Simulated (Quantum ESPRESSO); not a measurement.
# BiClO (P4/nmm): phonons by level of theory, part 2 of 2

Aim: how far do the phonons of BiClO (P4/nmm) hang on the functional and the potentials?

Quantum ESPRESSO 7.5; DFT LDA, scalar-relativistic, plane waves, PseudoDojo norm-conserving pseudopotentials.

So far. Step 12 (Zone-centre response, PBE, PseudoDojo NC): The acoustic modes at Γ come out as far as 12.3 cm⁻¹ from zero, where they should vanish, a sizeable error of basis and grid; the Born charges miss their sum rule by 0.098 e, too much: mesh or cutoff is short for the field response. Step 13 (Modes with the sum rule, PBE, PseudoDojo NC): With PBE and PseudoDojo NC the highest optical mode lies at 473 cm⁻¹, -0.7 % from the first level, in a cell 16.5 % larger.

## (15) Check by a frozen phonon, PBE, PseudoDojo NC

Input file frozen.in:

```
&CONTROL
  calculation = 'scf'
  prefix      = 'x'
  outdir      = './tmp'
  pseudo_dir  = './pseudo'
  tprnfor     = .true.
/
&SYSTEM
  ibrav       = 0
  nat         = 6
  ntyp        = 3
  ecutwfc     = 84.0
  occupations = 'fixed'
  nbnd        = 30
/
&ELECTRONS
  conv_thr         = 1.0d-11
  mixing_beta      = 0.7
  electron_maxstep = 100
/
ATOMIC_SPECIES
 Bi    208.9804  Bi.upf
 Cl     35.4500  Cl.upf
 O      15.9990  O.upf
CELL_PARAMETERS angstrom
     3.915690335    0.000000000    0.000000000
     0.000000000    3.915690335    0.000000000
     0.000000000    0.000000000    8.098447658
ATOMIC_POSITIONS crystal
 Bi     0.503830742   0.002526365   0.341772822
 Bi    -0.003830742   0.497473635   0.658227178
 Cl    -0.001649911   0.498911795   0.170263591
 Cl     0.501649911   0.001088205   0.829736409
 O      0.000161984  -0.000107195   0.500000000
 O      0.499838016   0.500107195   0.500000000
K_POINTS automatic
 4 4 2 0 0 0
```

The run is started by

```bash
> OMP_NUM_THREADS=1 mpirun -n 8 pw.x -nk 8 -in frozen.in > frozen.out
```

It took 25 s on 8 MPI ranks of Arm Neoverse V2, shared host; 3.4 min of CPU time.

Read from the output:

- gap on the k-mesh: 2.655 eV
- frequency from the forces: 62.9 cm⁻¹
- frequency from linear response: 62.9 cm⁻¹

The forces give 62.9 cm⁻¹ against 62.9 cm⁻¹ from linear response after the sum rule.

## (16) Modes along a direction of q (0 0 1)

Input file dynmat.in:

```
&INPUT
  fildyn = 'g.dyn'
  asr    = 'crystal'
  fileig = 'dynmat.eig'
  q(1)   = 0.0
  q(2)   = 0.0
  q(3)   = 1.0
/
```

The run is started by

```bash
> dynmat.x -in dynmat.in > dynmat.out
```

It took 0.47 s on 1 thread.

Numbers from this step:

```
highest mode moved by the LO-TO term : 509.9 cm⁻¹
```

Zone-centre frequencies as printed; negative means imaginary. Modes:

```tsv
mode	frequency (cm⁻¹)
1	0
2	0
3	0
4	62.87
5	62.87
6	66.82
7	66.82
8	106.3
9	106.3
10	131.6
11	168.4
12	182.4
13	281.3
14	281.3
15	380.8
16	436.3
17	436.3
18	509.9
```

The field moves 2 modes; the highest of them now lies at 510 cm⁻¹, where the highest that moved away lay at 473.

## (17) Relaxation, PBEsol, PseudoDojo NC

The potential files change with the level, under the same file names as before.

This step: DFT PBEsol, scalar-relativistic, plane waves, PseudoDojo norm-conserving pseudopotentials (Quantum ESPRESSO 7.5).

Input file relax.in:

```
&CONTROL
  calculation   = 'vc-relax'
  prefix        = 'x'
  outdir        = './tmp'
  pseudo_dir    = './pseudo'
  tprnfor       = .true.
  tstress       = .true.
  forc_conv_thr = 2.0d-05
  etot_conv_thr = 1.0d-07
  nstep         = 40
/
&SYSTEM
  ibrav       = 0
  nat         = 6
  ntyp        = 3
  ecutwfc     = 101
  occupations = 'fixed'
  nbnd        = 30
/
&ELECTRONS
  conv_thr         = 1.0d-11
  mixing_beta      = 0.7
  electron_maxstep = 100
/
&IONS
/
&CELL
  press_conv_thr = 0.2
/
ATOMIC_SPECIES
 Bi    208.9804  Bi.upf
 Cl     35.4500  Cl.upf
 O      15.9990  O.upf
CELL_PARAMETERS angstrom
     3.854289114    0.000000000    0.000000000
     0.000000000    3.854289114    0.000000000
     0.000000000    0.000000000    7.173950413
ATOMIC_POSITIONS crystal
 Bi     0.500000000   0.000000000   0.324963309
 Bi     0.000000000   0.500000000   0.675036691
 Cl     0.000000000   0.500000000   0.144474691
 Cl     0.500000000   0.000000000   0.855525309
 O      0.000000000   0.000000000   0.500000000
 O      0.500000000   0.500000000   0.500000000
K_POINTS automatic
 4 4 2 0 0 0
```

The run is started by

```bash
> OMP_NUM_THREADS=1 mpirun -n 8 pw.x -nk 8 -in relax.in > relax.out
```

Elapsed: 4 min, on 8 MPI ranks; 32 min of CPU time.

Step by step:

```tsv
step	energy less that of the first step (eV)	largest force (eV/Å)	pressure (GPa)	volume (Å³)
1	0.0000	0.2233	3.19	106.57
2	-0.0246	0.0600	1.20	108.32
3	-0.0296	0.1433	0.18	109.42
4	-0.0308	0.1133	-0.04	109.81
5	-0.0317	0.0619	-0.10	110.05
6	-0.0326	0.0594	-0.08	110.31
7	-0.0331	0.0581	-0.03	110.44
8	-0.0339	0.0757	0.03	110.60
9	-0.0348	0.0741	0.08	110.82
10	-0.0355	0.0347	0.08	111.11
11	-0.0355	0.0114	0.03	111.17
12	-0.0355	0.0043	0.00	111.18
13	-0.0356	0.0037	-0.01	111.17
14	-0.0356	0.0030	-0.01	111.16
15	-0.0356	0.0022	0.00	111.15
16	-0.0356	0.0008	0.00	111.16
17	-0.0356	0.0001	0.00	111.16
18	-0.0356	0.0001	0.00	111.16
```

```tsv
conventional cell, symmetrised	before	after	change
a (Å)	3.854	3.885	+0.8 %
b (Å)	3.854	3.885	+0.8 %
c (Å)	7.174	7.367	+2.7 %
volume (Å³/atom)	17.76	18.53	+4.3 %
```

The atoms that moved most (Å, as changes of fractional coordinates times the final cell):

```tsv
atom	dx	dy	dz	length
Cl4	0.000	0.000	-0.035	0.035
Cl3	0.000	0.000	0.035	0.035
Bi1	0.000	0.000	0.024	0.024
Bi2	0.000	0.000	-0.024	0.024
```

Final coordinates:

```xyz
6
Lattice="3.8846 0.0000 0.0000 0.0000 3.8846 0.0000 0.0000 0.0000 7.3667" Properties=species:S:1:pos:R:3 pbc="T T T"
Bi    1.9423    0.0000    2.4177
Bi    0.0000    1.9423    4.9491
Cl    0.0000    1.9423    1.0988
Cl    1.9423    0.0000    6.2679
O     0.0000    0.0000    3.6834
O     1.9423    1.9423    3.6834
```

This step gave:

```yaml
volume_per_atom: 18.53 Å³
pressure: 3.33e-4 GPa
gap_on_the_k_mesh: 2.592 eV
```

The volume changes by +4.3 % from the cell with which this run began.

## (18) Self-consistent run for the response, PBEsol, PseudoDojo NC

Input file scf.in:

```
&CONTROL
  calculation = 'scf'
  prefix      = 'x'
  outdir      = './tmp'
  pseudo_dir  = './pseudo'
  tprnfor     = .true.
  tstress     = .true.
/
&SYSTEM
  ibrav       = 0
  nat         = 6
  ntyp        = 3
  ecutwfc     = 84.0
  occupations = 'fixed'
  nbnd        = 30
/
&ELECTRONS
  conv_thr         = 1.0d-12
  mixing_beta      = 0.7
  electron_maxstep = 100
/
ATOMIC_SPECIES
 Bi    208.9804  Bi.upf
 Cl     35.4500  Cl.upf
 O      15.9990  O.upf
CELL_PARAMETERS angstrom
     3.884582345    0.000000000    0.000000000
     0.000000000    3.884582345    0.000000000
     0.000000000    0.000000000    7.366733048
ATOMIC_POSITIONS crystal
 Bi     0.500000000   0.000000000   0.328187257
 Bi     0.000000000   0.500000000   0.671812743
 Cl     0.000000000   0.500000000   0.149161324
 Cl     0.500000000   0.000000000   0.850838676
 O      0.000000000   0.000000000   0.500000000
 O      0.500000000   0.500000000   0.500000000
K_POINTS automatic
 4 4 2 0 0 0
```

The run is started by

```bash
> OMP_NUM_THREADS=1 mpirun -n 8 pw.x -nk 8 -in scf.in > scf.out
```

The job ended after 17 s (8 MPI ranks; 2.3 min of CPU time).

Numbers from this step:

```yaml
pressure: -0.01233 GPa
```

## (19) Zone-centre response, PBEsol, PseudoDojo NC

It starts from a fresh copy of the ground state of step 18.

Input file ph.in:

```
phonons
&INPUTPH
  prefix = 'x'
  outdir = './tmp'
  fildyn = 'g.dyn'
  tr2_ph = 1.0d-18
  epsil  = .true.
/
0.000000000000 0.000000000000 0.000000000000
```

The run is started by

```bash
> OMP_NUM_THREADS=1 mpirun -n 8 ph.x -nk 8 -in ph.in > ph.out
```

Wall time 12 min (8 MPI ranks); 1.6 h of CPU time.

This step gave:

| Quantity | Value |
| --- | --- |
| miss of the charge sum rule | 0.09488 e |
| largest acoustic frequency at the zone centre before the sum rule | -8.63 cm⁻¹ |
| highest optical zone-centre mode (no LO-TO term) | 469.6 cm⁻¹ |
| lowest optical zone-centre mode | 72.07 cm⁻¹ |
| mean high-frequency dielectric constant | 6.361 |
| largest Born charge in size (third of the trace) | 4.770 e |

Born charge (rows field, columns displacement), before the sum rule (e), principal values of the symmetric part by kind of site:

```tsv
atom	atoms with these values	low	middle	high	mean
Bi1	2	3.52	5.40	5.40	4.77
Cl3	2	-2.12	-2.12	-1.46	-1.90
O5	2	-3.32	-3.32	-2.10	-2.91
```

In full for O5:

```
-3.32  0.00  0.00
 0.00 -3.32  0.00
 0.00  0.00 -2.10
```

The acoustic modes at Γ come out as far as 8.6 cm⁻¹ from zero, where they should vanish, a small numerical error; the Born charges miss their sum rule by 0.095 e, too much: mesh or cutoff is short for the field response.

## (20) Zone-centre analysis, PBEsol, PseudoDojo NC

Input file dynmat.in:

```
&INPUT
  fildyn = 'g.dyn'
  asr    = 'crystal'
  fileig = 'dynmat.eig'
  lperm  = .true.
/
```

The run is started by

```bash
> dynmat.x -in dynmat.in > dynmat.out
```

Run time: 0.47 s. Hardware: 1 thread.

Numbers from this step:

```yaml
highest_optical_zone_centre_mode_no_lo_to_term: 470.2 cm⁻¹
mean_static_dielectric_constant: 37.83
```

Unit eigenvectors of the mass-weighted matrix after the sum rule; no LO-TO term. The modes at Γ (shares of kinetic energy by element, %):

```tsv
mode	frequency (cm⁻¹)	Bi %	Cl %	O %
1	0.0	80	14	6
2	0.0	80	14	6
3	0.0	80	14	6
4	72.1	100	0	0
5	72.1	100	0	0
6	90.6	17	81	2
7	90.6	17	81	2
8	128.2	15	84	0
9	141.7	0	100	0
10	141.7	0	100	0
11	141.8	71	29	0
12	191.2	29	71	0
13	297.1	3	5	92
14	297.1	3	5	92
15	391.7	0	0	100
16	445.8	0	0	100
17	445.8	0	0	100
18	470.2	4	2	94
```

With PBEsol and PseudoDojo NC the highest optical mode lies at 470 cm⁻¹, -1.4 % from the first level, in a cell 4.3 % larger.

## (21) Check by a frozen phonon, PBEsol, PseudoDojo NC

Input file frozen.in:

```
&CONTROL
  calculation = 'scf'
  prefix      = 'x'
  outdir      = './tmp'
  pseudo_dir  = './pseudo'
  tprnfor     = .true.
/
&SYSTEM
  ibrav       = 0
  nat         = 6
  ntyp        = 3
  ecutwfc     = 84.0
  occupations = 'fixed'
  nbnd        = 30
/
&ELECTRONS
  conv_thr         = 1.0d-11
  mixing_beta      = 0.7
  electron_maxstep = 100
/
ATOMIC_SPECIES
 Bi    208.9804  Bi.upf
 Cl     35.4500  Cl.upf
 O      15.9990  O.upf
CELL_PARAMETERS angstrom
     3.884582345    0.000000000    0.000000000
     0.000000000    3.884582345    0.000000000
     0.000000000    0.000000000    7.366733048
ATOMIC_POSITIONS crystal
 Bi     0.500000000   0.000000000   0.328066819
 Bi     0.000000000   0.500000000   0.671692304
 Cl     0.000000000   0.500000000   0.148952509
 Cl     0.500000000   0.000000000   0.850629861
 O      0.000000000   0.000000000   0.502036181
 O      0.500000000   0.500000000   0.502036181
K_POINTS automatic
 4 4 2 0 0 0
```

The run is started by

```bash
> OMP_NUM_THREADS=1 mpirun -n 8 pw.x -nk 8 -in frozen.in > frozen.out
```

Run time: 16 s. Hardware: 8 MPI ranks; 2.2 min of CPU time.

This step gave:

```
gap on the k-mesh              : 2.549 eV
frequency from the forces      : 470.1 cm⁻¹
frequency from linear response : 470.2 cm⁻¹
```

The forces give 470.1 cm⁻¹ against 470.2 cm⁻¹ from linear response after the sum rule and 469.6 cm⁻¹ before it.

## (22) A frozen mode, PBEsol, PseudoDojo NC

Edit frozen.in of step 21 so:

```diff
@@ -29,8 +29,8 @@
 ATOMIC_POSITIONS crystal
- Bi     0.500000000   0.000000000   0.328066819
- Bi     0.000000000   0.500000000   0.671692304
- Cl     0.000000000   0.500000000   0.148952509
- Cl     0.500000000   0.000000000   0.850629861
- O      0.000000000   0.000000000   0.502036181
- O      0.500000000   0.500000000   0.502036181
+ Bi     0.503861419  -0.001592673   0.328187257
+ Bi    -0.003861419   0.501592673   0.671812743
+ Cl     0.000054525   0.499977042   0.149161324
+ Cl     0.499945475   0.000022958   0.850838676
+ O      0.000407951   0.000168733   0.500000000
+ O      0.499592049   0.499831267   0.500000000
 K_POINTS automatic
```

It took 21 s on 8 MPI ranks.

This step gave:

```yaml
gap_on_the_k_mesh: 2.590 eV
frequency_from_the_forces: 72.1 cm⁻¹
frequency_from_linear_response: 72.1 cm⁻¹
```

The forces give 72.1 cm⁻¹ against 72.1 cm⁻¹ from linear response after the sum rule.

## (23) The LO-TO splitting (0 0 1)

Input file dynmat.in:

```
&INPUT
  fildyn = 'g.dyn'
  asr    = 'crystal'
  fileig = 'dynmat.eig'
  q(1)   = 0.0
  q(2)   = 0.0
  q(3)   = 1.0
/
```

The run is started by

```bash
> dynmat.x -in dynmat.in > dynmat.out
```

Elapsed: 0.47 s, on 1 thread.

Numbers from this step:

- highest mode moved by the LO-TO term: 518.8 cm⁻¹

Zone-centre frequencies as printed; negative means imaginary. Modes:

```tsv
mode	frequency (cm⁻¹)
1	0
2	0
3	0
4	72.07
5	72.07
6	90.61
7	90.61
8	141.7
9	141.7
10	141.8
11	180.3
12	191.2
13	297.1
14	297.1
15	391.7
16	445.8
17	445.8
18	518.8
```

The field moves 2 modes; the highest of them now lies at 519 cm⁻¹, where the highest that moved away lay at 470.

## (24) All levels side by side

Crystal sum rule. Levels:

```tsv
functional	potentials	ecutwfc (Ry)	k mesh	volume (Å³/atom)	pressure (GPa)	gap (eV)	optical mode 1 (cm⁻¹)	optical mode 2 (cm⁻¹)	optical mode 3 (cm⁻¹)	optical mode 4 (cm⁻¹)	optical mode 5 (cm⁻¹)	optical mode 6 (cm⁻¹)	optical mode 7 (cm⁻¹)	optical mode 8 (cm⁻¹)	optical mode 9 (cm⁻¹)	optical mode 10 (cm⁻¹)	optical mode 11 (cm⁻¹)	optical mode 12 (cm⁻¹)	mean ε∞	CPU time (s)
LDA	PseudoDojo norm-conserving	84	4x4x2	17.76	-0.01	2.631	77	77	101.8	101.8	133.4	150	155.7	155.7	197	306.6	306.6	403.2	6.559	5291
PBE	PseudoDojo norm-conserving	84	4x4x2	20.7	0	2.659	62.87	62.87	66.82	66.82	106.3	106.3	131.6	135.5	182.4	281.3	281.3	380.8	5.57	6445
PBEsol	PseudoDojo norm-conserving	84	4x4x2	18.53	-0.01	2.592	72.07	72.07	90.61	90.61	128.2	141.7	141.7	141.8	191.2	297.1	297.1	391.7	6.361	5925
```

## (25) Results

```
space group after relaxation                                                            : P4/nmm
volume per atom                                                                         : 17.8 Å³
gap on the k-mesh                                                                       : 2.63 eV
highest optical zone-centre mode (no LO-TO term)                                        : 476.7 cm⁻¹
lowest optical zone-centre mode                                                         : 77 cm⁻¹
highest mode moved by the LO-TO term (probably not converged in the k mesh)             : 530.0 cm⁻¹
mean high-frequency dielectric constant (probably not converged in the k mesh)          : 6.56
largest Born charge in size (third of the trace) (probably not converged in the k mesh) : 4.84 e
mean static dielectric constant (probably not converged in the k mesh)                  : 33.5
imaginary optical modes at the zone centre, first level (no q mesh in this session)     : none
highest listed optical mode, LDA with PseudoDojo NC                                     : 403.2 cm⁻¹
highest listed optical mode, PBE with PseudoDojo NC                                     : 380.8 cm⁻¹
highest listed optical mode, PBEsol with PseudoDojo NC                                  : 391.7 cm⁻¹
```

In words: Counted from their means, the levels span 15.4 % in volume and 5.7 % in the highest listed mode. Levels with a larger cell give a softer mode. ε∞ runs from 5.57 to 6.559 over the levels. At the LDA level the optical modes of BiClO (P4/nmm) at the zone centre (no LO-TO term) run from 77 to 477 cm⁻¹. Along the directions run, the highest mode that the macroscopic field moves lies at 530 cm⁻¹. Lattice motion raises the mean dielectric constant from 6.559 to 33.47. The Born charges miss their sum rule by 0.13 e, a sign that the k mesh or the cutoff is short for the field response. ε∞, the Born charges and what follows from them are probably not converged in the k mesh. Of the 15 optical modes, 9 are Raman active alone and 6 are infrared active alone; inversion symmetry keeps the two sets apart. These are harmonic frequencies at zero temperature: anharmonic shifts and linewidths and thermal expansion are left out. Spin-orbit coupling is left out, which can matter for the heavy elements here. The published file for Bi has no f projectors, which tends to make oxide cells too large.

[Host names and launcher messages were left out of these logs when they were recorded.]

[Logs are printed without paths, hosts, clocks, repeated set-up lines and the standing remarks that a program may print on its own settings, such as how far it seeks lower states.]

[Hosts, paths, dates, database ids (printed as entryN), source tags and the programs' standing remarks are cut or masked in the printed files.]
